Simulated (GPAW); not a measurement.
# Energy-loss spectra of W at finite momentum

Wanted: the plasmon energy of W and how it moves with q.

Calculated with GPAW 26.7.0; DFT, LDA, plane-wave PAW (GPAW data sets), scalar-relativistic, RPA, finite momentum transfer.

## Step 1: The starting structure

The structure is cubic, space group Im-3m (No. 229). Conventional cell: a = 3.165 Å, b = 3.165 Å, c = 3.165 Å, α = 90.00°, β = 90.00°, γ = 90.00°. W has 8 W at 2.74 Å nearest.

Coordinates:

```
W
1.0
    -1.58234    1.58234    1.58234
     1.58234   -1.58234    1.58234
     1.58234    1.58234   -1.58234
W
1
Direct
  0.00000 0.00000 0.00000
```

## Step 2: Bands for the response

At the fixed density, many empty bands are solved on the mesh of the response, since the spectrum sums over them.

This step: DFT, LDA, plane-wave PAW (GPAW data sets), scalar-relativistic, bands at fixed density (GPAW 26.7.0).

The input, nscf.py:

```python
from ase.dft.bandgap import bandgap
from gpaw import GPAW, FermiDirac

calc = GPAW('gs.gpw').fixed_density(kpts={'size': (15, 15, 15), 'gamma': True}, nbands=28, convergence={'bands': 22},
                                    occupations=FermiDirac(0.05), txt='nscf.txt')
print('gap (eV)', bandgap(calc, output=None)[0])
print('direct gap (eV)', bandgap(calc, direct=True, output=None)[0])
print('top band over the Fermi level (eV)', min(calc.get_eigenvalues(kpt=k)[21] for k in range(len(calc.get_ibz_k_points()))) - calc.get_fermi_level())
calc.write('full.gpw', mode='all')
```

Run with:

```
$ OMP_NUM_THREADS=1 python nscf.py
```

Numbers of over 12 decimals in the logs are rounded to 6 here.

The log of the run:

```text
Diagonalizing LCAO Hamiltonian
Converting LCAO to pw mode
convergence criteria:
- Maximum integral of absolute [eigenst]ate change: 4e-08 eV^2 / valence electron
maximum number of iterations: 150

SCF iterations
|iter     |      energy | eigst |  dens |
|iter:   1||             | +3.11 |       |
|iter:   2||             | +0.97 |       |
|iter:   3||             | -1.74 |       |
|iter:   4||             | -3.67 |       |
|iter:   5||             | -6.03 |       |
|iter:   6||             | -7.42c|       |
SCF steps: 6
  __  _  _
 | _ |_)|_||  |
 |__||  | ||/\| - 26.7.0

Versions:
  Python: 3.12.14
  ASE:    3.29.0
  Numpy:  2.5.5
  Scipy:  1.18.1
  Libxc:  7.0.0

Input parameters:
  mode=PW(ecut=500.0),
  convergence={'bands': 22},
  gpts=array([15, 15, 15]),
  kpts=MonkhorstPack(size=(15, 15, 15), gamma=True),
  maxiter=150,
  nbands=28,
  occupations=Occupations(name='fermi-dirac', width=0.05, fixmagmom=False),
  parallel={},
  xc=XC(name='LDA')

--- standard output ---
gap (eV) 0.0
direct gap (eV) 0.0
top band over the Fermi level (eV) 37.077561
```

Wall time 19 s (1 thread of Arm Neoverse V1, shared host); peak memory 0.16 GiB.

## Step 3: Loss at finite momentum

The inverse dielectric function at finite momentum is what electrons and inelastic X-rays measure.

This step: DFT, LDA, plane-wave PAW (GPAW data sets), scalar-relativistic, RPA, finite momentum transfer (GPAW 26.7.0).

The input, eels.py:

```python
import numpy as np
from gpaw.response.df import DielectricFunction

df = DielectricFunction('full.gpw', frequencies={'type': 'nonlinear', 'domega0': 0.03, 'omega2': 8},
                        ecut=50,
                        eta=0.15,
                        nbands=22,
                        txt='df.txt')
for i, q_c in enumerate([[0.0666666667, 0.0000000000, 0.0000000000], [0.1333333333, 0.0000000000, 0.0000000000], [0.2000000000, 0.0000000000, 0.0000000000], [0.2666666667, 0.0000000000, 0.0000000000], [0.3333333333, 0.0000000000, 0.0000000000], [0.4000000000, 0.0000000000, 0.0000000000]]):
    df.get_eels_spectrum(xc='RPA', q_c=np.array(q_c), filename=f'eels_{i}.csv')
```

Run with:

```
$ OMP_NUM_THREADS=1 python eels.py
```

The log of the run:

```text
Using integrator: PointIntegrator
NonLinearFrequencyDescriptor(from 0.000 to 120.724 eV, 556 points)
Nonperiodic BCs:  [False False False]
Using integrator: PointIntegrator
NonLinearFrequencyDescriptor(from 0.000 to 120.724 eV, 556 points)
Nonperiodic BCs:  [False False False]
Using integrator: PointIntegrator

Calculating chi0 body with:
    Ground state adapter containing:
    Number of spins: 1
    Number of kpoints: 3375
    Number of irreducible kpoints: 120
    Number of completely occupied states: 6
    Number of partially occupied states: 9

    Linear response parametrization:
    q_c: [0.0666666667, 0.0, 0.0]
    Number of frequency points: 556
    Planewave cutoff: 50.0
    Number of bands: 22
    Number of planewaves: 13
    Broadening (eta): 0.15

Integrating chi0 body.

Symmetries of q_c:
    Direct symmetries (Uq -> q): 4
    Indirect symmetries (TUq -> q): 0
In total 4 allowed symmetries.

960 groups of equivalent kpoints. 71.555556% reduction.

Integral kind: spectral function
```

Elapsed: 70 s, on 1 thread; peak memory 0.19 GiB.

Numbers from this step:

| Quantity | Value |
| --- | --- |
| centre of weight of the strongest loss peak in the window | 25.95 eV |

The loss function −Im 1/ε(q,E) has structure finer than the step of the table below, so its rows give means over 1 eV, whole bins alone (the curve runs from 0 to 36 eV). Peaks (eV: height): q = 0.19 Å⁻¹ 25.3: 4.06; q = 0.37 Å⁻¹ 26.8: 3.40; q = 0.56 Å⁻¹ 25.4: 2.67, 27.3: 2.80; q = 0.75 Å⁻¹ 27.5: 2.20; q = 0.94 Å⁻¹ 25.3: 1.78, 28.4: 1.71.

The momentum lies along (0.00, 0.71, 0.71); sum at mesh points, not converged in k. Table of loss function −Im 1/ε(q,E) by energy loss; means over each step:

```
energy loss (eV)  q = 0.19 Å⁻¹  q = 0.37 Å⁻¹  q = 0.56 Å⁻¹  q = 0.75 Å⁻¹  q = 0.94 Å⁻¹  q = 1.12 Å⁻¹
               1        0.0153        0.0114       0.00943       0.00913       0.00949       0.00871
               2        0.0275        0.0238        0.0205        0.0200        0.0211        0.0224
               3        0.0403        0.0302        0.0315        0.0322        0.0358        0.0455
               4        0.0490        0.0424        0.0414        0.0483        0.0586        0.0631
               5        0.0427        0.0458        0.0510        0.0636        0.0731        0.0840
               6        0.0500        0.0576        0.0638        0.0734        0.0881        0.0992
               7        0.0667        0.0734        0.0871         0.100         0.108         0.122
               8         0.121         0.115         0.109         0.123         0.132         0.129
               9         0.195         0.175         0.166         0.157         0.174         0.184
              10         0.234         0.272         0.260         0.251         0.247         0.244
              11         0.206         0.276         0.359         0.363         0.327         0.308
              12         0.217         0.219         0.284         0.319         0.308         0.274
              13         0.265         0.273         0.251         0.280         0.293         0.275
              14         0.318         0.305         0.278         0.259         0.263         0.255
              15         0.445         0.399         0.326         0.275         0.263         0.252
              16         0.456         0.390         0.352         0.311         0.289         0.286
              17         0.385         0.387         0.372         0.337         0.321         0.306
              18         0.376         0.375         0.363         0.359         0.348         0.323
              19         0.381         0.364         0.402         0.436         0.422         0.394
              20         0.419         0.482         0.501         0.498         0.502         0.503
              21         0.717         0.712         0.672         0.637         0.615         0.575
              22         0.994         0.995         0.971         0.849         0.747         0.714
              23          1.23          1.20          1.20          1.13         0.981         0.796
              24          1.99          1.95          1.69          1.47          1.22         0.970
              25          3.51          2.97          2.49          1.99          1.60          1.22
              26          3.74          3.05          2.44          2.06          1.60          1.21
              27          3.18          3.19          2.63          2.00          1.56          1.20
              28          2.05          2.25          2.38          2.10          1.64          1.23
              29          1.11          1.35          1.60          1.68          1.57          1.36
              30         0.706         0.782          1.03          1.19          1.19          1.17
              31         0.459         0.550         0.748         0.991          1.02         0.986
              32         0.384         0.469         0.602         0.804         0.930         0.951
              33         0.309         0.330         0.398         0.558         0.729         0.897
              34         0.212         0.227         0.273         0.360         0.468         0.624
              35         0.147         0.163         0.192         0.244         0.315         0.450
```

## Step 4: Results

| Quantity | Value |
| --- | --- |
| centre of weight of the strongest loss peak in the window (loss at finite momentum, q = 0.19 per Å) | 26.0 eV |

At q = 0.19 Å⁻¹ the loss function has distinct maxima near 25.3 eV. Loss at finite momentum: the centre of weight of the main loss peak, taken over the points above half height, moves from 26.0 eV at q = 0.19 Å⁻¹ to 27.9 eV at 1.12 Å⁻¹. Heights and fine structure depend on the k-mesh and the broadening typed. Spin-orbit coupling is left out although heavy atoms are present. The window ends at 36 eV, and stronger loss can lie above it. 

[Machine, clock and banner lines and Python warnings are left out of the logs.]

[Logs are printed without paths, hosts, clocks, repeated set-up lines and the standing remarks that a program may print on its own settings, such as how far it seeks lower states.]

[Hosts, paths, dates, database ids (printed as entryN), source tags and the programs' standing remarks are cut or masked in the printed files.]
